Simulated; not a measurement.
# Phonons of ZnCu (Pm-3m) against volume

Does ZnCu (Pm-3m) expand much on heating, by its phonons?

Method: DFT PBEsol, scalar-relativistic, plane waves, PAW.

This is a report of a sequence of runs, with most program output left out.

**1. Set-up**

The structure is cubic, space group Pm-3m (No. 221). The conventional cell has a = 2.908 Å, b = 2.908 Å, c = 2.908 Å, α = 90.00°, β = 90.00°, γ = 90.00°. Zn has 8 Cu at 2.52 Å nearest. Cu has 8 Zn at 2.52 Å nearest. Farther neighbours are not listed.

**2. Phonons on a q mesh**

The cell comes from relaxations at this level that are not shown. Stability and thermal properties need the whole zone. Linear response on a 4×4×4 q mesh gives force constants as far as a supercell of that size would.

input.yaml reads:

```yaml
crystal:
  lattice:
    - [2.9081581508, 0.0, 0.0]
    - [0.0, 2.9081581508, 0.0]
    - [0.0, 0.0, 2.9081581508]
  atoms:
    - { symbol: Zn, position: [0.5, 0.5, 0.5] }
    - { symbol: Cu, position: [0.0, 0.0, 0.0] }
kpoints:
  mp_grid: { grid: [16, 16, 16] }
hamiltonian:
  xc: pbesol
scf:
  occupations: { method: methfessel_paxton, width: 0.15 }
output:
  eigenvalues: true
phonons:
  method: dfpt
  qmesh: [4, 4, 4]
  temperatures: { t_max: 1000, t_step: 50 }
  qpath:
    path:
      - [[0.0, 0.0, 0.0], [0.0, 0.5, 0.0], [0.5, 0.5, 0.0], [0.0, 0.0, 0.0], [0.5, 0.5, 0.5], [0.0, 0.5, 0.0]]
      - [[0.5, 0.5, 0.5], [0.5, 0.5, 0.0]]
    npoints: 10
```

Launch:

```
> dft run input.yaml --threads 4 --pin off --max-ram 7168MiB --backend cpu --events-out ev --progress --plain --runs-dir out
```

Wall time 8.4 min (4 threads of Arm Neoverse V1, shared host); peak memory 3.1 GiB; 32 min of CPU time.

Numbers from this step:

```yaml
volume_per_atom: 12.30 Å³
gap_on_the_k_mesh: 0 eV
sum_rule_residual_before_enforcement: 7.50e-6 eV/Å²
lowest_frequency_on_the_path: 0 cm⁻¹
point_group: m-3m
highest_frequency_on_the_path_or_at_a_solved_wavevector: 236.6 cm⁻¹
mean_frequency: 148.6 cm⁻¹
debye_temperature_second_moment: 296 K
logarithmic_mean_frequency: 133.4 cm⁻¹
highest_optical_mode_at_the_zone_centre_no_lo_to_term: 210.5 cm⁻¹
lowest_optical_zone_centre_mode: 210.5 cm⁻¹
lowest_mode_on_the_q_mesh_acoustic_modes_at_gamma_apart: 19.78 cm⁻¹
zero_point_energy_per_atom: 27.63 meV
heat_capacity_at_300_k: 23.77 J/(mol atoms K)
vibrational_entropy_at_300_k: 36.68 J/(mol atoms K)
```

Frequencies (cm⁻¹) solved at each irreducible wavevector; negative means imaginary. Frequencies by wavevector, by row:

```
q in reciprocal lattice units  star  mode 1  mode 2  mode 3  mode 4  mode 5  mode 6
                        0 0 0     1       0       0       0   210.5   210.5   210.5
                     0 0 0.25     6      89      89   104.2   194.8   194.8   204.6
                     0 0 -0.5     3   151.3   151.3   152.1   152.1   160.6   182.3
                  0 0.25 0.25    12    19.8   118.2   147.9   176.7   183.2   224.3
                  0 0.25 -0.5    12    80.7    81.1   154.2   156.5   214.1   220.9
                  0 -0.5 -0.5     3    23.2    23.2   158.5   167.1   236.6   236.6
               0.25 0.25 0.25     8    79.3    79.3   124.7   200.2   204.9   204.9
               0.25 0.25 -0.5    12    78.8    88.3   140.8   159.3   212.3   219.6
               0.25 -0.5 -0.5     6      79      79   148.7     161   215.5   215.5
               -0.5 -0.5 -0.5     1   149.5   149.5   149.5   173.7   173.7   173.7
```

Symmetry leaves 10 wavevectors to solve. The lowest mode among them, the acoustic zeros apart, lies at q = (0, 0.25, 0.25) and is real, 19.8 cm⁻¹.

**3. Relaxing at another volume, volume ratio 0.97**

The volume is scaled by 0.97 and held; symmetry leaves nothing to relax, so this is a single point. The modes can then be followed against volume.

input.yaml, the sections that differ from step 2:

```yaml
crystal:
  lattice:
    - [2.8787808075, 0.0, 0.0]
    - [0.0, 2.8787808075, 0.0]
    - [0.0, 0.0, 2.8787808075]
  atoms:
    - { symbol: Zn, position: [0.5, 0.5, 0.5] }
    - { symbol: Cu, position: [0.0, 0.0, 0.0] }
output:
  forces: true
  stress: true
  eigenvalues: true
# kpoints, hamiltonian, scf: as in step 2
# phonons: removed
```

Run time: 1.5 s. Hardware: 4 threads; peak memory 0.37 GiB.

This step gave:

```yaml
pressure: 4.510 GPa
volume_per_atom: 11.93 Å³
```

The run ends at a pressure of 4.51 GPa.

**4. Phonons at the other volume, volume ratio 0.97**

The phonons are repeated at this volume on the same k and q meshes.

input.yaml, the sections that differ from step 3:

```yaml
output:
  eigenvalues: true
phonons:
  method: dfpt
  qmesh: [4, 4, 4]
  temperatures: { t_max: 1000, t_step: 50 }
  qpath:
    path:
      - [[0.0, 0.0, 0.0], [0.0, 0.5, 0.0], [0.5, 0.5, 0.0], [0.0, 0.0, 0.0], [0.5, 0.5, 0.5], [0.0, 0.5, 0.0]]
      - [[0.5, 0.5, 0.5], [0.5, 0.5, 0.0]]
    npoints: 10
# crystal, kpoints, hamiltonian, scf: as in step 3
```

Wall time 8.2 min (4 threads); peak memory 3.1 GiB.

Numbers from this step:

```yaml
sum_rule_residual_before_enforcement: 3.92e-5 eV/Å²
highest_frequency_on_the_path_or_at_a_solved_wavevector: 253.1 cm⁻¹
mean_frequency: 158.8 cm⁻¹
debye_temperature_second_moment: 316 K
logarithmic_mean_frequency: 143.1 cm⁻¹
highest_optical_mode_at_the_zone_centre_no_lo_to_term: 224.6 cm⁻¹
lowest_optical_zone_centre_mode: 224.6 cm⁻¹
lowest_mode_on_the_q_mesh_acoustic_modes_at_gamma_apart: 22.45 cm⁻¹
zero_point_energy_per_atom: 29.54 meV
heat_capacity_at_300_k: 23.62 J/(mol atoms K)
vibrational_entropy_at_300_k: 35.02 J/(mol atoms K)
```

Frequencies (cm⁻¹) solved at each irreducible wavevector; negative means imaginary. Frequencies by wavevector, by row:

| q in reciprocal lattice units | star | mode 1 | mode 2 | mode 3 | mode 4 | mode 5 | mode 6 |
| --- | --- | --- | --- | --- | --- | --- | --- |
| 0 0 0 | 1 | 0 | 0 | 0 | 224.6 | 224.6 | 224.6 |
| 0 0 0.25 | 6 | 94.2 | 94.2 | 112.2 | 207.8 | 207.8 | 218.2 |
| 0 0 -0.5 | 3 | 161.3 | 161.3 | 161.8 | 161.8 | 173.1 | 193.9 |
| 0 0.25 0.25 | 12 | 22.4 | 124.7 | 157.9 | 188.5 | 195.1 | 239.4 |
| 0 0.25 -0.5 | 12 | 86.6 | 87.2 | 163.7 | 166.2 | 229.2 | 235.8 |
| 0 -0.5 -0.5 | 3 | 27.9 | 27.9 | 167.8 | 176.6 | 253.1 | 253.1 |
| 0.25 0.25 0.25 | 8 | 86.1 | 86.1 | 131.7 | 213.8 | 219 | 219 |
| 0.25 0.25 -0.5 | 12 | 85 | 93.9 | 152.4 | 170 | 227.4 | 234.4 |
| 0.25 -0.5 -0.5 | 6 | 86.9 | 86.9 | 159.8 | 171.4 | 230.8 | 230.8 |
| -0.5 -0.5 -0.5 | 1 | 162.4 | 162.4 | 162.4 | 185.1 | 185.1 | 185.1 |

The highest optical mode at the zone centre (no LO-TO term) is 224.6 cm⁻¹, +14.1 cm⁻¹ against the base run.

**5. Relaxing at another volume, volume ratio 1.03**

The volume is scaled by 1.03 and held; symmetry leaves nothing to relax, so this is a single point. The modes can then be followed against volume.

input.yaml, the sections that differ from step 4:

```yaml
crystal:
  lattice:
    - [2.9369536686, 0.0, 0.0]
    - [0.0, 2.9369536686, 0.0]
    - [0.0, 0.0, 2.9369536686]
  atoms:
    - { symbol: Zn, position: [0.5, 0.5, 0.5] }
    - { symbol: Cu, position: [0.0, 0.0, 0.0] }
output:
  forces: true
  stress: true
  eigenvalues: true
# kpoints, hamiltonian, scf: as in step 4
# phonons: removed
```

Run time: 1.3 s. Hardware: 4 threads; peak memory 0.38 GiB; 4.3 s of CPU time.

Numbers from this step:

```
pressure        : -3.771 GPa
volume per atom : 12.67 Å³
```

The run ends at a pressure of -3.77 GPa.

**6. Phonons at the other volume, volume ratio 1.03**

input.yaml, the sections that differ from step 5:

```yaml
output:
  eigenvalues: true
phonons:
  method: dfpt
  qmesh: [4, 4, 4]
  temperatures: { t_max: 1000, t_step: 50 }
  qpath:
    path:
      - [[0.0, 0.0, 0.0], [0.0, 0.5, 0.0], [0.5, 0.5, 0.0], [0.0, 0.0, 0.0], [0.5, 0.5, 0.5], [0.0, 0.5, 0.0]]
      - [[0.5, 0.5, 0.5], [0.5, 0.5, 0.0]]
    npoints: 10
# crystal, kpoints, hamiltonian, scf: as in step 5
```

It took 8.8 min on 4 threads; peak memory 3.2 GiB; 34 min of CPU time.

This step gave:

```
sum-rule residual before enforcement                    : 3.54e-5 eV/Å²
lowest frequency on the path                            : -9.620 cm⁻¹
highest frequency on the path or at a solved wavevector : 220.9 cm⁻¹
highest optical mode at the zone centre (no LO-TO term) : 197.1 cm⁻¹
lowest optical zone-centre mode                         : 197.1 cm⁻¹
lowest mode on the q mesh (acoustic modes at Γ apart)   : 17.07 cm⁻¹
```

Frequencies (cm⁻¹) solved at each irreducible wavevector; negative means imaginary. Frequencies by wavevector, by row:

| q in reciprocal lattice units | star | mode 1 | mode 2 | mode 3 | mode 4 | mode 5 | mode 6 |
| --- | --- | --- | --- | --- | --- | --- | --- |
| 0 0 0 | 1 | 0 | 0 | 0 | 197.1 | 197.1 | 197.1 |
| 0 0 0.25 | 6 | 84.1 | 84.1 | 96.6 | 182.5 | 182.5 | 191.8 |
| 0 0 -0.5 | 3 | 141.7 | 141.7 | 142.8 | 142.8 | 148.8 | 171.5 |
| 0 0.25 0.25 | 12 | 17.1 | 111.9 | 138.2 | 165.5 | 171.8 | 210 |
| 0 0.25 -0.5 | 12 | 74.9 | 75.3 | 145.2 | 147.2 | 199.7 | 206.8 |
| 0 -0.5 -0.5 | 3 | 18.1 | 18.1 | 149.7 | 158.2 | 220.9 | 220.9 |
| 0.25 0.25 0.25 | 8 | 72.7 | 72.7 | 118 | 187.3 | 191.6 | 191.6 |
| 0.25 0.25 -0.5 | 12 | 72.8 | 83 | 129.6 | 149.2 | 198.1 | 205.5 |
| 0.25 -0.5 -0.5 | 6 | 71.1 | 71.1 | 137.9 | 151.1 | 201 | 201 |
| -0.5 -0.5 -0.5 | 1 | 137.1 | 137.1 | 137.1 | 162.9 | 162.9 | 162.9 |

The highest optical mode at the zone centre (no LO-TO term) is 197.1 cm⁻¹, -13.4 cm⁻¹ against the base run.

**7. Grüneisen parameters**

The Grüneisen parameter of a mode is minus the logarithmic change of its frequency with volume, −d ln ω / d ln V; weighted by heat capacity it gives the expansion.

This step gave:

```yaml
bulk_modulus: 138 GPa
```

The phonon branches at the labelled points (cm⁻¹):

| point | branch 1 | branch 2 | branch 3 | branch 4 | branch 5 | branch 6 |
| --- | --- | --- | --- | --- | --- | --- |
| Γ | 0 | 0 | 0 | 210 | 210 | 210 |
| halfway | 89 | 89 | 104 | 195 | 195 | 205 |
| X | 151 | 151 | 152 | 152 | 161 | 182 |
| halfway | 81 | 81 | 154 | 156 | 214 | 221 |
| M | 23 | 23 | 158 | 167 | 237 | 237 |
| halfway | 20 | 118 | 148 | 177 | 183 | 224 |
| Γ | 0 | 0 | 0 | 210 | 210 | 210 |
| halfway | 79 | 79 | 125 | 200 | 205 | 205 |
| R | 150 | 150 | 150 | 174 | 174 | 174 |
| halfway | 79 | 88 | 141 | 159 | 212 | 220 |
| X | 151 | 151 | 152 | 152 | 161 | 182 |
| jump to R | 150 | 150 | 150 | 174 | 174 | 174 |
| halfway | 79 | 79 | 149 | 161 | 216 | 216 |
| M | 23 | 23 | 158 | 167 | 237 | 237 |

The same for volume x 0.97:

```csv
point,branch 1,branch 2,branch 3,branch 4,branch 5,branch 6
Γ,0,0,0,225,225,225
X,161,161,162,162,173,194
M,28,28,168,177,253,253
Γ,0,0,0,225,225,225
R,162,162,162,185,185,185
X,161,161,162,162,173,194
R,162,162,162,185,185,185
M,28,28,168,177,253,253
```

The same for volume x 1.03:

| point | branch 1 | branch 2 | branch 3 | branch 4 | branch 5 | branch 6 |
| --- | --- | --- | --- | --- | --- | --- |
| Γ | 0 | 0 | 0 | 197 | 197 | 197 |
| X | 142 | 142 | 143 | 143 | 149 | 172 |
| M | 18 | 18 | 150 | 158 | 221 | 221 |
| Γ | 0 | 0 | 0 | 197 | 197 | 197 |
| R | 137 | 137 | 137 | 163 | 163 | 163 |
| X | 142 | 142 | 143 | 143 | 149 | 172 |
| R | 137 | 137 | 137 | 163 | 163 | 163 |
| M | 18 | 18 | 150 | 158 | 221 | 221 |

**8. Summary of results**

| Item | Value |
| --- | --- |
| bulk modulus | 138 GPa |

No expansion is given, because modes are imaginary at one volume or more. The highest optical mode at Γ goes from 225 to 197 cm⁻¹ as the cell grows, a Grüneisen parameter of 2.18. Branches are matched by rank, so values near crossings are rough. With no gap, or one that is small against the smearing, the frequencies hang on the k mesh and the smearing, most of all near Kohn anomalies. The phonon runs are without spin polarisation, although the cell has an odd electron count.

[Logs are printed without paths, hosts, clocks, repeated set-up lines and the standing remarks that a program may print on its own settings, such as how far it seeks lower states.]

[Hosts, paths, dates, database ids (printed as entryN), source tags and the programs' standing remarks are cut or masked in the printed files.]
